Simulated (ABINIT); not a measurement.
# A GW chain in ABINIT: CaF2 (Fluorite), part 2 of 3

How does a plane-wave GW calculation on CaF2 (Fluorite) run from the first input to the gap?

ABINIT 10.8.3; LDA and many-body steps on it, plane waves. Known limits of the many-body steps: not at the basis limit; coarse k mesh.

So far. Step 2 (Ground state): The gap is indirect, with the least direct gap 0.26 eV higher.

## 3. Bands along the symmetry lines

Level of this step: DFT, LDA, plane waves, norm-conserving pseudopotentials (ABINIT).

Levels along a band path, at the cheap level, show where the edges lie and whether the meshes to come will hold them.

Contents of run.abi:

```
acell 3*1.0 Angstrom
rprim 
  0.000000000000 2.731000000000 2.731000000000
  2.731000000000 0.000000000000 2.731000000000
  2.731000000000 2.731000000000 -0.000000000000
ntypat 2
znucl 20 9
natom 3
typat 1 2 2
xred 
  0.000000000000 0.000000000000 0.000000000000
  0.250000000000 0.250000000000 0.250000000000
  0.750000000000 0.750000000000 0.750000000000
pp_dirpath "pseudos"
pseudos "Ca.upf, F.upf"
ecut 36
iscf -2
irdden 1
kptopt 0
nkpt 50
kpt 
  0.00000000 0.00000000 0.00000000
  0.06250000 0.00000000 0.06250000
  0.12500000 0.00000000 0.12500000
  0.18750000 0.00000000 0.18750000
  0.25000000 0.00000000 0.25000000
  0.31250000 0.00000000 0.31250000
  0.37500000 0.00000000 0.37500000
  0.43750000 0.00000000 0.43750000
  0.50000000 0.00000000 0.50000000
  0.51562500 0.03125000 0.51562500
  0.53125000 0.06250000 0.53125000
  0.54687500 0.09375000 0.54687500
  0.56250000 0.12500000 0.56250000
  0.57812500 0.15625000 0.57812500
  0.59375000 0.18750000 0.59375000
  0.60937500 0.21875000 0.60937500
  0.62500000 0.25000000 0.62500000
  0.37500000 0.37500000 0.75000000
  0.32812500 0.32812500 0.65625000
  0.28125000 0.28125000 0.56250000
  0.23437500 0.23437500 0.46875000
  0.18750000 0.18750000 0.37500000
  0.14062500 0.14062500 0.28125000
  0.09375000 0.09375000 0.18750000
  0.04687500 0.04687500 0.09375000
  0.00000000 0.00000000 0.00000000
  0.06250000 0.06250000 0.06250000
  0.12500000 0.12500000 0.12500000
  0.18750000 0.18750000 0.18750000
  0.25000000 0.25000000 0.25000000
  0.31250000 0.31250000 0.31250000
  0.37500000 0.37500000 0.37500000
  0.43750000 0.43750000 0.43750000
  0.50000000 0.50000000 0.50000000
  0.50000000 0.46875000 0.53125000
  0.50000000 0.43750000 0.56250000
  0.50000000 0.40625000 0.59375000
  0.50000000 0.37500000 0.62500000
  0.50000000 0.34375000 0.65625000
  0.50000000 0.31250000 0.68750000
  0.50000000 0.28125000 0.71875000
  0.50000000 0.25000000 0.75000000
  0.50000000 0.21875000 0.71875000
  0.50000000 0.18750000 0.68750000
  0.50000000 0.15625000 0.65625000
  0.50000000 0.12500000 0.62500000
  0.50000000 0.09375000 0.59375000
  0.50000000 0.06250000 0.56250000
  0.50000000 0.03125000 0.53125000
  0.50000000 0.00000000 0.50000000
istwfk *1
nband 19
nbdbuf 2
tolwfr 1e-08
nstep 40
prtwf 0
prtvol 0
indata_prefix "in"
outdata_prefix "out"
tmpdata_prefix "tmp"
```

Started as:

```
OMP_NUM_THREADS=1 mpirun -n 4 abinit run.abi > log
```

Numbers of over 12 decimals in the logs are rounded to 6 here.

What it wrote:

```text
.Version 10.8.3 of ABINIT. v10.8.2 released Aug 2026.

 Symmetries : space group Fm -3 m (#225); Bravais cF (face-center cubic)
[... echo of the input left out ...]
== DATASET  1 ==================================================================
-   mpi_nproc: 4, omp_nthreads: 1 (-1 if OMP is not activated)

--- !DatasetInfo
iteration_state: {dtset: 1, }
dimensions: {natom: 3, nkpt: 50, mband: 19, nsppol: 1, nspinor: 1, nspden: 1, mpw: 2874, }
cutoff_energies: {ecut:  36.0, pawecutdg:  -1.0, }
electrons: {nelect:   2.40000000E+01, charge:   0.00000000E+00, occopt:   1.00000000E+00, tsmear:   1.00000000E-02, }

 Real(R)+Recip(G) space primitive vectors, cartesian coordinates (Bohr,Bohr^-1):
 R(1)=  0.0000000  5.1608420  5.1608420  G(1)= -0.0968834  0.0968834  0.0968834
 R(2)=  5.1608420  0.0000000  5.1608420  G(2)=  0.0968834 -0.0968834  0.0968834
 R(3)=  5.1608420  5.1608420  0.0000000  G(3)=  0.0968834  0.0968834 -0.0968834
 Unit cell volume ucvol=  2.7491073E+02 bohr^3
 Angles (23,13,12)=  6.00000000E+01  6.00000000E+01  6.00000000E+01 degrees

 getcut: wavevector=  0.0000  0.0000  0.0000  ngfft=  40  40  40
         ecut(hartree)=     36.000   => boxcut(ratio)=   2.02912

--- Pseudopotential description ------------------------------------------------
- Ca Generated using ONCVPSP code by D. R. Hamann
- 20.00000  10.00000  180309                  znucl, zion, pspdat
12 -1012 2 -1 1724                            pspcod,pspxc,lmax,lloc,mmax
     nproj     2     2     2
  pspatm : epsatm=   12.51424511
         --- l  ekb(1:nproj) -->
             0   10.026170    0.975458
             1    2.942990    0.445396
             2   -3.490458   -1.115963
 pspatm: atomic psp has been read  and splines computed

- F Generated using ONCVPSP code by D. R. Hamann
-  9.00000   7.00000  201202                  znucl, zion, pspdat
12 -1012 2 -1 824                             pspcod,pspxc,lmax,lloc,mmax
     nproj     2     2     1
  pspatm : epsatm=    4.94580260
         --- l  ekb(1:nproj) -->
[...]
2   -2.364936
 pspatm: atomic psp has been read  and splines computed

--------------------------------------------------------------------------------

================================================================================
 prteigrs : about to open file out_EIG
 Non-SCF case, kpt    1 (  0.00000  0.00000  0.00000), residuals and eigenvalues=
  2.10E-09  7.44E-09  8.43E-09  1.73E-09  3.81E-09  9.83E-09  2.65E-09  3.33E-09
  5.44E-09  1.46E-09  8.23E-09  9.36E-09  1.43E-09  1.89E-09  5.29E-09  5.59E-09
[...]
-1.2773E+00 -6.8833E-01 -6.5831E-01 -5.8570E-01 -5.8570E-01 -5.8570E-01
 -5.1568E-02 -5.1568E-02 -5.1568E-02  1.8025E-02  1.8025E-02  1.8025E-02
  2.8283E-01  3.6068E-01  3.6068E-01  4.3939E-01  4.3939E-01  4.3939E-01
  6.3485E-01
 Non-SCF case, kpt    2 (  0.06250  0.00000  0.06250), residuals and eigenvalues=
  7.75E-09  7.21E-09  3.82E-09  1.77E-09  7.93E-09  2.52E-09  2.28E-09  4.15E-09
[...]
6.3104E-01
 Non-SCF case, kpt    3 (  0.12500  0.00000  0.12500), residuals and eigenvalues=
[...]
6.2286E-01
[...]
Non-SCF case, kpt   49 (  0.50000  0.03125  0.53125), residuals and eigenvalues=
[...]
5.6199E-01
 Non-SCF case, kpt   50 (  0.50000  0.00000  0.50000), residuals and eigenvalues=
[...]
-7.4685E-02 -3.3967E-02 -3.3967E-02  1.3923E-02  1.3923E-02  2.7487E-02
  3.1780E-01  3.7499E-01  3.9643E-01  4.2631E-01  4.2631E-01  5.0478E-01
  5.6237E-01

--- !ResultsGS
iteration_state: {dtset: 1, }
comment   : Summary of ground state results
lattice_vectors:
- [  0.0000000,   5.1608420,   5.1608420, ]
- [  5.1608420,   0.0000000,   5.1608420, ]
- [  5.1608420,   5.1608420,  -0.0000000, ]
lattice_lengths: [   7.29853,    7.29853,    7.29853, ]
lattice_angles: [ 60.000,  60.000,  60.000, ] # degrees, (23, 13, 12)
lattice_volume:   2.7491073E+02
convergence: {deltae:  0.000E+00, res2:  0.000E+00, residm:  9.993E-09, diffor:  0.000E+00, }
etotal    :  -8.80996353E+01
entropy   :   0.00000000E+00
fermie    :   2.74869346E-02
cartesian_stress_tensor: null
pressure_GPa: null
xred      :
- [  0.0000E+00,   0.0000E+00,   0.0000E+00, Ca]
- [  2.5000E-01,   2.5000E-01,   2.5000E-01,  F]
- [  7.5000E-01,   7.5000E-01,   7.5000E-01,  F]
cartesian_forces: null
force_length_stats: {min: null, max: null, mean: null, }

 Integrated electronic density in atomic spheres:
 ------------------------------------------------
 Atom  Sphere_radius  Integrated_density
[...]
================================================================================

 ----iterations are completed or convergence reached----

 Mean square residual over all n,k,spin=   51.057E-10; max=  99.933E-10
 reduced coordinates (array xred) for    3 atoms
[...]
cartesian coordinates (angstrom) at end:
    1      0.000000     0.000000     0.000000
    2      1.365500     1.365500     1.365500
    3      4.096500     4.096500     4.096500
 length scales=  1.889726125908  1.889726125908  1.889726125908 bohr
              =  1.000000000000  1.000000000000  1.000000000000 angstroms
 prteigrs : about to open file out_EIG
 Eigenvalues (hartree) for nkpt=  50  k points:
 kpt#   1, nband= 19, wtk=  1.00000, kpt=  0.0000  0.0000  0.0000 (reduced coord)
[...]
kpt#   2, nband= 19, wtk=  1.00000, kpt=  0.0625  0.0000  0.0625 (reduced coord)
[...]
kpt#   3, nband= 19, wtk=  1.00000, kpt=  0.1250  0.0000  0.1250 (reduced coord)
[...]
kpt#  49, nband= 19, wtk=  1.00000, kpt=  0.5000  0.0313  0.5313 (reduced coord)
[...]
0.42634    0.50713    0.56199
 kpt#  50, nband= 19, wtk=  1.00000, kpt=  0.5000  0.0000  0.5000 (reduced coord)
  -1.27554   -0.70247   -0.67017   -0.58983   -0.58983   -0.55846   -0.07469   -0.03397
  -0.03397    0.01392    0.01392    0.02749    0.31780    0.37499    0.39643    0.42631
   0.42631    0.50478    0.56237

== END DATASET(S) ==============================================================
================================================================================

 -outvars: echo values of variables after computation  --------
            nband          19
             nkpt          50
          spgroup         225
 [... the other variables as echoed above ...]

 Calculation completed.
```

Run time: 11 s. Hardware: 4 MPI ranks of Arm Neoverse V2, shared host; peak memory 0.3 GiB; 43 s of CPU time.

This step gave:

| Quantity | Value |
| --- | --- |
| gap | 6.948 eV |
| k of the valence top | 0.5, 0, 0.5 |
| k of the conduction bottom | 0, 0, 0 |
| least direct gap | 7.206 eV |

The gap is 6.948 eV, as in the run before at this level.

Electronic bands along the path, in eV, zero at the top of the highest filled band:

| point | band 9 | band 10 | band 11 | band 12 | band 13 | band 14 | band 15 | band 16 |
| --- | --- | --- | --- | --- | --- | --- | --- | --- |
| Γ | -2.15 | -0.26 | -0.26 | -0.26 | 6.95 | 9.07 | 9.07 | 11.21 |
| halfway | -1.66 | -1.17 | -0.26 | -0.26 | 8.37 | 9.24 | 9.52 | 10.46 |
| X | -1.67 | -0.37 | -0.37 | 0.00 | 7.90 | 9.46 | 10.04 | 10.85 |
| halfway | -1.64 | -0.44 | -0.39 | -0.02 | 7.98 | 9.50 | 9.95 | 10.62 |
| U | -1.53 | -0.66 | -0.45 | -0.10 | 8.16 | 9.64 | 9.74 | 10.29 |
| jump to K | -1.53 | -0.66 | -0.45 | -0.10 | 8.16 | 9.64 | 9.74 | 10.29 |
| halfway | -1.37 | -1.22 | -0.82 | -0.23 | 8.52 | 9.16 | 9.42 | 10.53 |
| Γ | -2.15 | -0.26 | -0.26 | -0.26 | 6.95 | 9.07 | 9.07 | 11.21 |
| halfway | -1.71 | -0.84 | -0.52 | -0.52 | 8.27 | 9.18 | 9.18 | 10.80 |
| L | -1.32 | -1.27 | -0.85 | -0.85 | 9.29 | 9.29 | 9.68 | 10.34 |
| halfway | -1.30 | -0.98 | -0.51 | -0.43 | 8.53 | 9.47 | 9.79 | 10.24 |
| W | -1.06 | -1.06 | -0.28 | -0.09 | 8.23 | 9.67 | 9.87 | 9.87 |
| halfway | -1.50 | -0.58 | -0.33 | -0.04 | 8.05 | 9.55 | 9.88 | 10.42 |
| X | -1.67 | -0.37 | -0.37 | 0.00 | 7.90 | 9.46 | 10.04 | 10.85 |

## 4. Empty states on the mesh, 4×4×4 mesh, 32 bands

The sums over transitions need many empty states on a uniform mesh; this step solves for them.

Contents of run.abi:

```
acell 3*1.0 Angstrom
rprim 
  0.000000000000 2.731000000000 2.731000000000
  2.731000000000 0.000000000000 2.731000000000
  2.731000000000 2.731000000000 -0.000000000000
ntypat 2
znucl 20 9
natom 3
typat 1 2 2
xred 
  0.000000000000 0.000000000000 0.000000000000
  0.250000000000 0.250000000000 0.250000000000
  0.750000000000 0.750000000000 0.750000000000
pp_dirpath "pseudos"
pseudos "Ca.upf, F.upf"
ecut 36
ngkpt 4 4 4
nshiftk 1
shiftk 0 0 0
kptopt 1
chksymbreak 0
iscf -2
irdden 1
istwfk *1
nband 32
nbdbuf 4
tolwfr 1e-09
nstep 60
prtvol 0
indata_prefix "in"
outdata_prefix "out"
tmpdata_prefix "tmp"
```

What it wrote:

```text
.Version 10.8.3 of ABINIT. v10.8.2 released Aug 2026.

 Symmetries : space group Fm -3 m (#225); Bravais cF (face-center cubic)
[... echo of the input left out ...]
== DATASET  1 ==================================================================
-   mpi_nproc: 4, omp_nthreads: 1 (-1 if OMP is not activated)

--- !DatasetInfo
iteration_state: {dtset: 1, }
dimensions: {natom: 3, nkpt: 8, mband: 32, nsppol: 1, nspinor: 1, nspden: 1, mpw: 2874, }
cutoff_energies: {ecut:  36.0, pawecutdg:  -1.0, }
electrons: {nelect:   2.40000000E+01, charge:   0.00000000E+00, occopt:   1.00000000E+00, tsmear:   1.00000000E-02, }

 Real(R)+Recip(G) space primitive vectors, cartesian coordinates (Bohr,Bohr^-1):
 R(1)=  0.0000000  5.1608420  5.1608420  G(1)= -0.0968834  0.0968834  0.0968834
 R(2)=  5.1608420  0.0000000  5.1608420  G(2)=  0.0968834 -0.0968834  0.0968834
 R(3)=  5.1608420  5.1608420  0.0000000  G(3)=  0.0968834  0.0968834 -0.0968834
 Unit cell volume ucvol=  2.7491073E+02 bohr^3
 Angles (23,13,12)=  6.00000000E+01  6.00000000E+01  6.00000000E+01 degrees

 getcut: wavevector=  0.0000  0.0000  0.0000  ngfft=  40  40  40
         ecut(hartree)=     36.000   => boxcut(ratio)=   2.02912

--- Pseudopotential description ------------------------------------------------
- Ca Generated using ONCVPSP code by D. R. Hamann
- 20.00000  10.00000  180309                  znucl, zion, pspdat
12 -1012 2 -1 1724                            pspcod,pspxc,lmax,lloc,mmax
     nproj     2     2     2
  pspatm : epsatm=   12.51424511
         --- l  ekb(1:nproj) -->
             0   10.026170    0.975458
             1    2.942990    0.445396
             2   -3.490458   -1.115963
 pspatm: atomic psp has been read  and splines computed

- F Generated using ONCVPSP code by D. R. Hamann
-  9.00000   7.00000  201202                  znucl, zion, pspdat
12 -1012 2 -1 824                             pspcod,pspxc,lmax,lloc,mmax
     nproj     2     2     1
  pspatm : epsatm=    4.94580260
         --- l  ekb(1:nproj) -->
[...]
2   -2.364936
 pspatm: atomic psp has been read  and splines computed

--------------------------------------------------------------------------------

================================================================================
 prteigrs : about to open file out_EIG
 Non-SCF case, kpt    1 (  0.00000  0.00000  0.00000), residuals and eigenvalues=
  1.13E-10  4.20E-10  5.05E-10  6.12E-10  7.98E-10  9.91E-10  1.63E-10  6.27E-10
  7.59E-10  9.54E-11  1.13E-10  5.59E-10  4.44E-10  9.68E-11  2.03E-10  1.16E-10
  3.30E-10  7.34E-10  5.66E-11  2.00E-10  3.46E-10  5.78E-10  2.32E-10  5.50E-10
[...]
-1.2773E+00 -6.8833E-01 -6.5831E-01 -5.8570E-01 -5.8570E-01 -5.8570E-01
 -5.1568E-02 -5.1568E-02 -5.1568E-02  1.8025E-02  1.8025E-02  1.8025E-02
  2.8283E-01  3.6068E-01  3.6068E-01  4.3939E-01  4.3939E-01  4.3939E-01
  6.3485E-01  6.3485E-01  6.3485E-01  8.5000E-01  8.8703E-01  8.8703E-01
  9.5356E-01  9.5356E-01  9.5356E-01  1.0226E+00  1.0226E+00  1.0226E+00
  1.2444E+00  1.3213E+00
 prteigrs : prtvol=0 or 1, do not print more k-points.

--- !ResultsGS
iteration_state: {dtset: 1, }
comment   : Summary of ground state results
lattice_vectors:
- [  0.0000000,   5.1608420,   5.1608420, ]
- [  5.1608420,   0.0000000,   5.1608420, ]
- [  5.1608420,   5.1608420,  -0.0000000, ]
lattice_lengths: [   7.29853,    7.29853,    7.29853, ]
lattice_angles: [ 60.000,  60.000,  60.000, ] # degrees, (23, 13, 12)
lattice_volume:   2.7491073E+02
convergence: {deltae:  0.000E+00, res2:  0.000E+00, residm:  9.908E-10, diffor:  0.000E+00, }
etotal    :  -8.80996353E+01
entropy   :   0.00000000E+00
fermie    :   2.74869346E-02
cartesian_stress_tensor: null
pressure_GPa: null
xred      :
- [  0.0000E+00,   0.0000E+00,   0.0000E+00, Ca]
- [  2.5000E-01,   2.5000E-01,   2.5000E-01,  F]
- [  7.5000E-01,   7.5000E-01,   7.5000E-01,  F]
cartesian_forces: null
force_length_stats: {min: null, max: null, mean: null, }

 Integrated electronic density in atomic spheres:
 ------------------------------------------------
 Atom  Sphere_radius  Integrated_density
[...]
================================================================================

 ----iterations are completed or convergence reached----

 Mean square residual over all n,k,spin=   44.437E-11; max=  99.079E-11
 reduced coordinates (array xred) for    3 atoms
[...]
0.250000000000      0.250000000000      0.250000000000
       0.750000000000      0.750000000000      0.750000000000

 cartesian coordinates (angstrom) at end:
    1      0.000000     0.000000     0.000000
    2      1.365500     1.365500     1.365500
    3      4.096500     4.096500     4.096500
 length scales=  1.889726125908  1.889726125908  1.889726125908 bohr
              =  1.000000000000  1.000000000000  1.000000000000 angstroms
 prteigrs : about to open file out_EIG
 Eigenvalues (hartree) for nkpt=   8  k points:
 kpt#   1, nband= 32, wtk=  0.01563, kpt=  0.0000  0.0000  0.0000 (reduced coord)
[...]
0.43939    0.43939    0.63485    0.63485    0.63485    0.85000    0.88703    0.88703
   0.95356    0.95356    0.95356    1.02255    1.02255    1.02255    1.24436    1.32130
 prteigrs : prtvol=0 or 1, do not print more k-points.

== END DATASET(S) ==============================================================
================================================================================

 -outvars: echo values of variables after computation  --------
            nband          32
             nkpt           8
          spgroup         225
 [... the other variables as echoed above ...]

 Calculation completed.
```

Wall time 4.1 s (4 MPI ranks); peak memory 0.27 GiB.

This step gave:

```yaml
gap: 6.948 eV
k_of_the_valence_top: 0.5, 0.5, 0
k_of_the_conduction_bottom: 0, 0, 0
least_direct_gap: 7.206 eV
k_points_computed: 8
lowest_point_of_the_top_converged_band_above_the_valence_top: 27.08 eV
```

On this mesh the gap is 6.948 eV.

## 5. Screening, 4×4×4 mesh, 28 bands, screening to 87.1 eV

The RPA dielectric matrix is built and inverted for each q.

This step: RPA screening on LDA, plane waves, norm-conserving pseudopotentials.

Edit run.abi of step 4 so:

```diff
@@ -21,10 +21,11 @@
 chksymbreak 0
-iscf -2
-irdden 1
 istwfk *1
-nband 32
-nbdbuf 4
-tolwfr 1e-09
-nstep 60
-prtvol 0
+occopt 1
+irdwfk 1
+optdriver 3
+nband 28
+ecuteps 3.2
+inclvkb 2
+awtr 1
+symchi 1
 indata_prefix "in"
```

What it wrote:

```text
.Version 10.8.3 of ABINIT. v10.8.2 released Aug 2026.

 Symmetries : space group Fm -3 m (#225); Bravais cF (face-center cubic)
[... echo of the input left out ...]
== DATASET  1 ==================================================================
-   mpi_nproc: 4, omp_nthreads: 1 (-1 if OMP is not activated)

--- !DatasetInfo
iteration_state: {dtset: 1, }
dimensions: {natom: 3, nkpt: 8, mband: 28, nsppol: 1, nspinor: 1, nspden: 1, mpw: 2874, }
cutoff_energies: {ecut:  36.0, pawecutdg:  -1.0, }
electrons: {nelect:   2.40000000E+01, charge:   0.00000000E+00, occopt:   1.00000000E+00, tsmear:   1.00000000E-02, }

 SCREENING: Calculation of the susceptibility and dielectric matrices

 Based on a program developped by R.W. Godby, V. Olevano, G. Onida, and L. Reining.
 Incorporated in ABINIT by V. Olevano, G.-M. Rignanese, and M. Torrent.
.Using double precision arithmetic ; gwpc =  8

[... cell and pseudopotentials left out ...]
--------------------------------------------------------------------------------

 ==== K-mesh for the wavefunctions ====
 Number of points in the irreducible wedge :     8
[... list of points left out ...]
 Together with 48 symmetry operations and time-reversal symmetry
 yields    64 points in the full Brillouin Zone.

 ==== Q-mesh for the screening function ====
 Number of points in the irreducible wedge :     8
[... list of points left out ...]
 Together with 48 symmetry operations and time-reversal symmetry
 yields    64 points in the full Brillouin Zone.

 setmesh: FFT mesh size selected  =    25x   25x   25
          total number of points  =        15625

 vcoul_init : cutoff-mode = AUXILIARY_FUNCTION
 q-points for optical limit:   1
     1)      0.000010    0.000020    0.000030

- screening: taking advantage of time-reversal symmetry
- Maximum band index for partially occupied states nbvw = 12
- Remaining bands to be divided among processors   nbcw = 16
- Number of bands treated by each node ~4

 Number of electrons calculated from density =   24.0000; Expected =   24.0000
 average of density, n =  0.087301
 r_s =    1.3984
 omega_plasma =   28.5013 [eV]

 calculating chi0 at frequencies [eV] :
  1    0.000000E+00    0.000000E+00
  2    0.000000E+00    2.850135E+01

--------------------------------------------------------------------------------
  q-point number  1        q = ( 0.000000, 0.000000, 0.000000) [r.l.u.]
--------------------------------------------------------------------------------
[... chi0 elements left out ...]
 For q-point:  0.000010 0.000020 0.000030
  dielectric constant =   2.2026
  dielectric constant without local fields =   2.3336

  Average fulfillment of the sum rule on Im[epsilon] for q-point    1 :     22.33  [%]
[... wings left out ...]
  q-point number  2        q = ( 0.250000, 0.000000, 0.000000) [r.l.u.]
--------------------------------------------------------------------------------
[... chi0 elements left out ...]
  Average fulfillment of the sum rule on Im[epsilon] for q-point    2 :     40.54  [%]

 [... 6 further q-points ...]
```

Wall time 3.4 s (4 MPI ranks); peak memory 0.48 GiB; 13 s of CPU time.

This step gave:

```yaml
eps_infinity_with_local_fields_on_this_mesh_along_the_program_s_q_direction: 2.203
the_same_without_local_fields: 2.334
plasma_frequency: 28.50 eV
plane_waves_in_the_screening_matrix: 65
```

Local fields lower ε∞ by 6 %. On a Γ-centred mesh this coarse the value itself is usually too large, while a short band sum pulls it down.

(Part 2 of 3 ends here.)

[Paths, hosts, dates, memory and timing lines, banners, echoed tables and standing remarks are left out of the program output.]

[Logs are printed without paths, hosts, clocks, repeated set-up lines and the standing remarks that a program may print on its own settings, such as how far it seeks lower states.]

[Runs of the session that timed out or met a known fault of the program may be left out.]

[Hosts, paths, dates, database ids (printed as entryN), source tags and the programs' standing remarks are cut or masked in the printed files.]

[G0W0 gaps are taken among the corrected bands and points alone; a level outside them can change the order at an edge.]

[Where the unnamed code stands beside ABINIT at settings called matched, ABINIT's density can come from a denser mesh and the files from another edition; pairs whose starting gaps differed by over 0.03 eV were left out, so agreement reads better than it is.]
